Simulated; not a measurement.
## MgO (Periclase, Fm-3m): stress along the axis against strain, fitted and tested on a withheld row

The database entry behind the starting cell differs from later determinations by our own check (about 0.1 % long), so it need not match the best structure at ambient conditions.

System: MgO (Periclase, Fm-3m), 1 O and 1 Mg in the cell. From the study “MgO (Periclase, Fm-3m) under uniaxial strain along [110]”.

Method: DFT PBEsol, scalar-relativistic, plane waves, PAW; PAW set soft_1. Settings shared by all rows: cutoff 420 eV. The PAW files were made for PBE; the program adapts parts of them to the functional of the run, but their partial waves stay those of PBE, an approximation that was not tested in this session. Only the zone centre was solved, so an instability at another wavevector cannot show here.

Stress is positive in compression; energies are extrapolated to zero smearing, and E0 is that at rest; the edges not held and the atoms are relaxed in each cell.

Computed values, one withheld:

```tsv
strain (%)	stress along the axis (GPa)
-4	13.94
-3	10.13
-2	6.54
-1	3.16
0	-0.01
1	-2.97
2	-5.75
3	-8.34
4	?
```

**Question.** Fit the rows given and predict the stress along the axis at strain = 4 %.

**Law.** Hooke's law makes the stress proportional to the strain at first, and higher-order elasticity bends the line, so a cubic is fitted; stress is positive in compression. In symbols, σ = c0 + c1 x + c2 x² + c3 x³, x in %, with stress along the axis in GPa.

**Fit.** Least squares on 8 rows gives c0 = -0.0062121, c1 = -3.0671, c2 = 0.10009 and c3 = -0.0012121.

```tsv
strain (%)	computed	fit	computed − fit
-4	13.94	13.941	-0.001
-3	10.13	10.129	0.001
-2	6.54	6.538	0.002
-1	3.16	3.162	-0.002
0	-0.01	-0.006	-0.004
1	-2.97	-2.974	0.004
2	-5.75	-5.750	0.000
3	-8.34	-8.339	-0.001
```

The slope at zero strain gives a Young’s modulus of −100 c1 = 307 GPa along [110].

**Prediction.** At strain = 4 % the law predicts -10.751 GPa. The computed value is -10.76 GPa, 0.009 below the prediction (0.1 % of it). The row lies beyond the fitted rows, so this is an extrapolation. The miss is 3.8 times the rms residual of the fit, 0.002.

Wall times in the study that this comes from, which may hold more runs than are used here (PBEsol, MgO, 2 atoms, cutoff 420 eV), all on 4 threads of Intel Xeon at 2.50GHz (Skylake/Cascade Lake), shared host:

| run | k-mesh | runs | wall time |
| --- | --- | --- | --- |
| cell relaxation | 10×10×10 | 1 | 14 s |
| cell relaxation | 12×12×12 | 9 | 9 to 53 s each |
| DFPT phonons | 12×12×12 | 9 | 34 to 70 s each |

[Logs are printed without paths, hosts, clocks, repeated set-up lines and the standing remarks that a program may print on its own settings, such as how far it seeks lower states.]

[Hosts, paths, dates, database ids (printed as entryN), source tags and the programs' standing remarks are cut or masked in the printed files.]
